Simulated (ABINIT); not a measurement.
## KI (Pm-3m): G0W0 in ABINIT against the bands in the self-energy

Aim: move the bands in the self-energy of a G0W0 run on KI (Pm-3m) over a wide range.

Program: ABINIT 10.8.3. Level of theory: LDA and many-body steps on it, plane waves. Results are calculated unless marked as measured.

### 1. The structure

Symmetry: Pm-3m, No. 221, cubic system. The conventional cell has a = 4.291 Å, b = 4.291 Å, c = 4.291 Å, α = 90.00°, β = 90.00°, γ = 90.00°. K has 8 I at 3.72 Å nearest. Nearest to I lie 8 K at 3.72 Å. Farther neighbours and most contacts between anions are not listed.

The cell and positions are those that the Materials Project relaxed with its own functionals (PBE, PBE+U or r2SCAN), kept fixed. This is not the form that KI usually takes at ambient conditions. Spin-orbit coupling is left out unless a step names it.

### 2. Screening, 2×2×2 mesh, 136 bands, screening to 176.9 eV

This step: ABINIT 10.8.3; RPA screening on LDA, plane waves, norm-conserving pseudopotentials.

The RPA dielectric matrix is built and inverted for each q.

Input file run.abi:

```
acell 3*1.0 Angstrom
rprim 
  4.291196660000 0.000000000000 0.000000000000
  0.000000000000 4.291196660000 0.000000000000
  0.000000000000 0.000000000000 4.291196660000
ntypat 2
znucl 19 53
natom 2
typat 1 2
xred 
  0.000000000000 0.000000000000 0.000000000000
  0.500000000000 0.500000000000 0.500000000000
pp_dirpath "pseudos"
pseudos "K.upf, I.upf"
ecut 32
ngkpt 2 2 2
nshiftk 1
shiftk 0 0 0
kptopt 1
chksymbreak 0
istwfk *1
occopt 1
irdwfk 1
optdriver 3
nband 136
ecuteps 6.5
inclvkb 2
awtr 1
symchi 1
indata_prefix "in"
outdata_prefix "out"
tmpdata_prefix "tmp"
```

Started as:

```
$ OMP_NUM_THREADS=1 mpirun -n 4 abinit run.abi > log
```

Output:

```text
.Version 10.8.3 of ABINIT. v10.8.2 released Aug 2026.

 Symmetries : space group Pm -3 m (#221); Bravais cP (primitive cubic)
[... echo of the input left out ...]
== DATASET  1 ==================================================================
-   mpi_nproc: 4, omp_nthreads: 1 (-1 if OMP is not activated)

--- !DatasetInfo
iteration_state: {dtset: 1, }
dimensions: {natom: 2, nkpt: 4, mband: 136, nsppol: 1, nspinor: 1, nspden: 1, mpw: 4636, }
cutoff_energies: {ecut:  32.0, pawecutdg:  -1.0, }
electrons: {nelect:   1.60000000E+01, charge:   0.00000000E+00, occopt:   1.00000000E+00, tsmear:   1.00000000E-02, }

 SCREENING: Calculation of the susceptibility and dielectric matrices

 Based on a program developped by R.W. Godby, V. Olevano, G. Onida, and L. Reining.
 Incorporated in ABINIT by V. Olevano, G.-M. Rignanese, and M. Torrent.
.Using double precision arithmetic ; gwpc =  8

[... cell and pseudopotentials left out ...]
--------------------------------------------------------------------------------

 ==== K-mesh for the wavefunctions ====
 Number of points in the irreducible wedge :     4
[... list of points left out ...]
 Together with 48 symmetry operations and time-reversal symmetry
 yields     8 points in the full Brillouin Zone.

 ==== Q-mesh for the screening function ====
 Number of points in the irreducible wedge :     4
[... list of points left out ...]
 Together with 48 symmetry operations and time-reversal symmetry
 yields     8 points in the full Brillouin Zone.

 setmesh: FFT mesh size selected  =    30x   30x   30
          total number of points  =        27000

 vcoul_init : cutoff-mode = AUXILIARY_FUNCTION
 q-points for optical limit:   1
     1)      0.000010    0.000020    0.000030

- screening: taking advantage of time-reversal symmetry
- Maximum band index for partially occupied states nbvw = 8
- Remaining bands to be divided among processors   nbcw = 128
- Number of bands treated by each node ~32

 Number of electrons calculated from density =   16.0000; Expected =   16.0000
 average of density, n =  0.030005
 r_s =    1.9964
 omega_plasma =   16.7090 [eV]

 calculating chi0 at frequencies [eV] :
  1    0.000000E+00    0.000000E+00
  2    0.000000E+00    1.670897E+01

--------------------------------------------------------------------------------
  q-point number  1        q = ( 0.000000, 0.000000, 0.000000) [r.l.u.]
--------------------------------------------------------------------------------
[... chi0 elements left out ...]
 For q-point:  0.000010 0.000020 0.000030
  dielectric constant =   4.8054
  dielectric constant without local fields =   5.7492

  Average fulfillment of the sum rule on Im[epsilon] for q-point    1 :     81.70  [%]
[... wings left out ...]
  q-point number  2        q = ( 0.500000, 0.000000, 0.000000) [r.l.u.]
--------------------------------------------------------------------------------
[... chi0 elements left out ...]
  Average fulfillment of the sum rule on Im[epsilon] for q-point    2 :     86.55  [%]

 [... 2 further q-points ...]
```

It took 7.8 s on 4 MPI ranks of Arm Neoverse V1, shared host; peak memory 0.67 GiB.

This step gave:

```yaml
eps_infinity_with_local_fields_on_this_mesh_along_the_program_s_q_direction: 4.805
the_same_without_local_fields: 5.749
plasma_frequency: 16.71 eV
plane_waves_in_the_screening_matrix: 437
```

Local fields lower ε∞ by 16 %. On a Γ-centred mesh this coarse the value itself is usually too large, while a short band sum pulls it down.

### 3. 16 bands

This step: G0W0 on LDA, plane waves, norm-conserving pseudopotentials.

run.abi: that of step 2 with these lines changed.

```diff
@@ -23,8 +23,17 @@
 irdwfk 1
-optdriver 3
-nband 136
+optdriver 4
+nband 16
+gwcalctyp 0
+ecutsigx 32
+symsigma 1
+nkptgw 2
+kptgw 
+  0.5000000000 0.5000000000 0.0000000000
+  0.0000000000 0.0000000000 0.0000000000
+bdgw 
+  6 10
+  6 11
 ecuteps 6.5
-inclvkb 2
-awtr 1
-symchi 1
+irdscr 1
+ppmodel 1
 indata_prefix "in"
```

Output:

```text
.Version 10.8.3 of ABINIT. v10.8.2 released Aug 2026.

 Symmetries : space group Pm -3 m (#221); Bravais cP (primitive cubic)
[... echo of the input left out ...]
== DATASET  1 ==================================================================
-   mpi_nproc: 4, omp_nthreads: 1 (-1 if OMP is not activated)

--- !DatasetInfo
iteration_state: {dtset: 1, }
dimensions: {natom: 2, nkpt: 4, mband: 16, nsppol: 1, nspinor: 1, nspden: 1, mpw: 4636, }
cutoff_energies: {ecut:  32.0, pawecutdg:  -1.0, }
electrons: {nelect:   1.60000000E+01, charge:   0.00000000E+00, occopt:   1.00000000E+00, tsmear:   1.00000000E-02, }

 SIGMA: Calculation of the GW corrections

 Based on a program developped by R.W. Godby, V. Olevano, G. Onida, and L. Reining.
 Incorporated in ABINIT by V. Olevano, G.-M. Rignanese, and M. Torrent.
.Using double precision arithmetic ; gwpc =  8

[... cell and pseudopotentials left out ...]
--------------------------------------------------------------------------------

 ==== K-mesh for the wavefunctions ====
 Number of points in the irreducible wedge :     4
[... list of points left out ...]
 Together with 48 symmetry operations and time-reversal symmetry
 yields     8 points in the full Brillouin Zone.

 ==== Q-mesh for screening function ====
 Number of points in the irreducible wedge :     4
[... list of points left out ...]
 Together with 48 symmetry operations and time-reversal symmetry
 yields     8 points in the full Brillouin Zone.

 vcoul_init : cutoff-mode = AUXILIARY_FUNCTION
 q-points for optical limit:   1
     1)      0.000010    0.000020    0.000030
 setmesh: FFT mesh size selected  =    45x   45x   45
          total number of points  =        91125

 Number of electrons calculated from density =   16.0000; Expected =   16.0000
 average of density, n =  0.030005
 r_s =    1.9964
 omega_plasma =   16.7090 [eV]

 === KS Band Gaps ===
  >>>> For spin  1
   Minimum direct gap =   3.3522 [eV], located at k-point      :   0.0000  0.0000  0.0000
   Fundamental gap    =   2.9838 [eV], Top of valence bands at :   0.5000  0.5000  0.0000
                                       Bottom of conduction at :   0.0000  0.0000  0.0000
 SIGMA fundamental parameters:
 PLASMON POLE MODEL  1
 number of plane-waves for SigmaX                 4625
 number of plane-waves for SigmaC and W            437
 number of plane-waves for wavefunctions          4625
 number of bands                                    16
 number of independent spin polarizations            1
 number of spinorial components                      1
 number of k-points in IBZ                           4
 number of q-points in IBZ                           4
 number of symmetry operations                      48
 number of k-points in BZ                            8
 number of q-points in BZ                            8
 number of frequencies for dSigma/dE                 9
 frequency step for dSigma/dE [eV]                0.25
 number of omega for Sigma on real axis              0
 max omega for Sigma on real axis  [eV]           0.00
 zcut for avoiding poles [eV]                     0.10

 EPSILON^-1 parameters (SCR file):
 dimension of the eps^-1 matrix on file            437
 dimension of the eps^-1 matrix used               437
 number of plane-waves for wavefunctions          4625
 number of bands                                   136
 number of q-points in IBZ                           4
 number of frequencies                               2
 number of real frequencies                          1
 number of imag frequencies                          1

 matrix elements of self-energy operator (all in [eV])

 Perturbative Calculation

--- !SelfEnergy_ee
iteration_state: {dtset: 1, }
kpoint     : [   0.500,    0.500,    0.000, ]
spin       : 1
KS_gap     :    3.663
QP_gap     :    5.159
Delta_QP_KS:    1.496
data: !SigmaeeData |
     Band     E0 <VxcDFT>   SigX SigC(E0)      Z dSigC/dE  Sig(E)    E-E0       E
        6  -0.429 -10.326 -13.514   2.936   0.863  -0.158 -10.543  -0.217  -0.646
        7  -0.429 -10.326 -13.514   2.936   0.863  -0.158 -10.543  -0.217  -0.646
        8   1.313 -11.349 -14.380   3.294   0.823  -0.216 -11.132   0.217   1.530
        9   4.976  -7.412  -3.047  -2.345   0.848  -0.180  -5.699   1.713   6.688
       10   6.804  -8.569  -3.617  -2.148   0.852  -0.173  -6.179   2.390   9.193

--- !SelfEnergy_ee
iteration_state: {dtset: 1, }
kpoint     : [   0.000,    0.000,    0.000, ]
spin       : 1
KS_gap     :    3.352
QP_gap     :    4.956
Delta_QP_KS:    1.603
data: !SigmaeeData |
     Band     E0 <VxcDFT>   SigX SigC(E0)      Z dSigC/dE  Sig(E)    E-E0       E
        6   0.944 -11.106 -14.169   3.177   0.820  -0.219 -11.012   0.094   1.038
        7   0.944 -11.106 -14.169   3.177   0.820  -0.219 -11.012   0.094   1.038
        8   0.944 -11.106 -14.169   3.177   0.820  -0.219 -11.012   0.094   1.038
        9   4.297  -7.545  -3.043  -2.496   0.846  -0.182  -5.848   1.697   5.994
       10   5.876  -7.801  -3.166  -2.205   0.852  -0.174  -5.731   2.070   7.946
       11   5.876  -7.801  -3.166  -2.205   0.852  -0.174  -5.731   2.070   7.946

== END DATASET(S) ==============================================================
================================================================================

 -outvars: echo values of variables after computation  --------
           etotal      0.0000000000E+00
            nband          16
             nkpt           4
          spgroup         221
 [... the other variables as echoed above ...]

 Calculation completed.
```

The job ended after 4.8 s (4 MPI ranks; peak memory 0.69 GiB).

Numbers from this step:

```yaml
g0w0_gap_on_the_points_computed: 4.464 eV
starting_gap_on_the_mesh: 2.984 eV
k_of_the_valence_top: 0.5, 0.5, 0
k_of_the_conduction_bottom: 0, 0, 0
z_at_the_valence_top: 0.823
z_at_the_conduction_bottom: 0.846
least_direct_g0w0_gap_on_the_computed_points: 4.956 eV
```

### 4. 19 bands

run.abi: that of step 3 with these lines changed.

```diff
@@ -24,3 +24,3 @@
 optdriver 4
-nband 16
+nband 19
 gwcalctyp 0
```

Output:

```text
.Version 10.8.3 of ABINIT. v10.8.2 released Aug 2026.

 Symmetries : space group Pm -3 m (#221); Bravais cP (primitive cubic)
[... echo of the input left out ...]
== DATASET  1 ==================================================================
-   mpi_nproc: 4, omp_nthreads: 1 (-1 if OMP is not activated)

--- !DatasetInfo
iteration_state: {dtset: 1, }
dimensions: {natom: 2, nkpt: 4, mband: 19, nsppol: 1, nspinor: 1, nspden: 1, mpw: 4636, }
cutoff_energies: {ecut:  32.0, pawecutdg:  -1.0, }
electrons: {nelect:   1.60000000E+01, charge:   0.00000000E+00, occopt:   1.00000000E+00, tsmear:   1.00000000E-02, }

 SIGMA: Calculation of the GW corrections

 Based on a program developped by R.W. Godby, V. Olevano, G. Onida, and L. Reining.
 Incorporated in ABINIT by V. Olevano, G.-M. Rignanese, and M. Torrent.
.Using double precision arithmetic ; gwpc =  8

[... cell and pseudopotentials left out ...]
--------------------------------------------------------------------------------

 ==== K-mesh for the wavefunctions ====
 Number of points in the irreducible wedge :     4
[... list of points left out ...]
 Together with 48 symmetry operations and time-reversal symmetry
 yields     8 points in the full Brillouin Zone.

 ==== Q-mesh for screening function ====
 Number of points in the irreducible wedge :     4
[... list of points left out ...]
 Together with 48 symmetry operations and time-reversal symmetry
 yields     8 points in the full Brillouin Zone.

 vcoul_init : cutoff-mode = AUXILIARY_FUNCTION
 q-points for optical limit:   1
     1)      0.000010    0.000020    0.000030
 setmesh: FFT mesh size selected  =    45x   45x   45
          total number of points  =        91125

 Number of electrons calculated from density =   16.0000; Expected =   16.0000
[...]
number of omega for Sigma on real axis              0
 max omega for Sigma on real axis  [eV]           0.00
 zcut for avoiding poles [eV]                     0.10

 EPSILON^-1 parameters (SCR file):
 dimension of the eps^-1 matrix on file            437
 dimension of the eps^-1 matrix used               437
 number of plane-waves for wavefunctions          4625
 number of bands                                   136
 number of q-points in IBZ                           4
 number of frequencies                               2
 number of real frequencies                          1
 number of imag frequencies                          1

 matrix elements of self-energy operator (all in [eV])

 Perturbative Calculation

--- !SelfEnergy_ee
iteration_state: {dtset: 1, }
kpoint     : [   0.500,    0.500,    0.000, ]
spin       : 1
KS_gap     :    3.663
QP_gap     :    5.208
Delta_QP_KS:    1.545
data: !SigmaeeData |
     Band     E0 <VxcDFT>   SigX SigC(E0)      Z dSigC/dE  Sig(E)    E-E0       E
        6  -0.429 -10.326 -13.514   2.786   0.860  -0.162 -10.672  -0.346  -0.774
        7  -0.429 -10.326 -13.514   2.786   0.860  -0.162 -10.672  -0.346  -0.774
        8   1.313 -11.349 -14.380   3.089   0.818  -0.222 -11.302   0.047   1.360
[...]
--- !SelfEnergy_ee
iteration_state: {dtset: 1, }
kpoint     : [   0.000,    0.000,    0.000, ]
spin       : 1
KS_gap     :    3.352
QP_gap     :    4.926
Delta_QP_KS:    1.574
data: !SigmaeeData |
     Band     E0 <VxcDFT>   SigX SigC(E0)      Z dSigC/dE  Sig(E)    E-E0       E
[...]
10   5.876  -7.801  -3.166  -2.479   0.844  -0.184  -5.981   1.820   7.696
       11   5.876  -7.801  -3.166  -2.479   0.844  -0.184  -5.981   1.820   7.696

== END DATASET(S) ==============================================================
================================================================================

 -outvars: echo values of variables after computation  --------
           etotal      0.0000000000E+00
            nband          19
             nkpt           4
          spgroup         221
 [... the other variables as echoed above ...]

 Calculation completed.
```

It took 5.3 s on 4 MPI ranks; peak memory 0.69 GiB.

Numbers from this step:

| Item | Value |
| --- | --- |
| G0W0 gap on the points computed | 4.484 eV |
| starting gap on the mesh | 2.984 eV |
| k of the valence top | 0.5, 0.5, 0 |
| k of the conduction bottom | 0, 0, 0 |
| Z at the valence top | 0.818 |
| Z at the conduction bottom | 0.842 |
| least direct G0W0 gap on the computed points | 4.927 eV |

[end of part 1 of 2]

[Paths, hosts, dates, memory and timing lines, banners, echoed tables and standing remarks are left out of the program output.]

[Logs are printed without paths, hosts, clocks, repeated set-up lines and the standing remarks that a program may print on its own settings, such as how far it seeks lower states.]

[Runs of the session that timed out or met a known fault of the program may be left out.]

[Hosts, paths, dates, database ids (printed as entryN), source tags and the programs' standing remarks are cut or masked in the printed files.]

[G0W0 gaps are taken among the corrected bands and points alone; a level outside them can change the order at an edge.]

[Where the unnamed code stands beside ABINIT at settings called matched, ABINIT's density can come from a denser mesh and the files from another edition; pairs whose starting gaps differed by over 0.03 eV were left out, so agreement reads better than it is.]
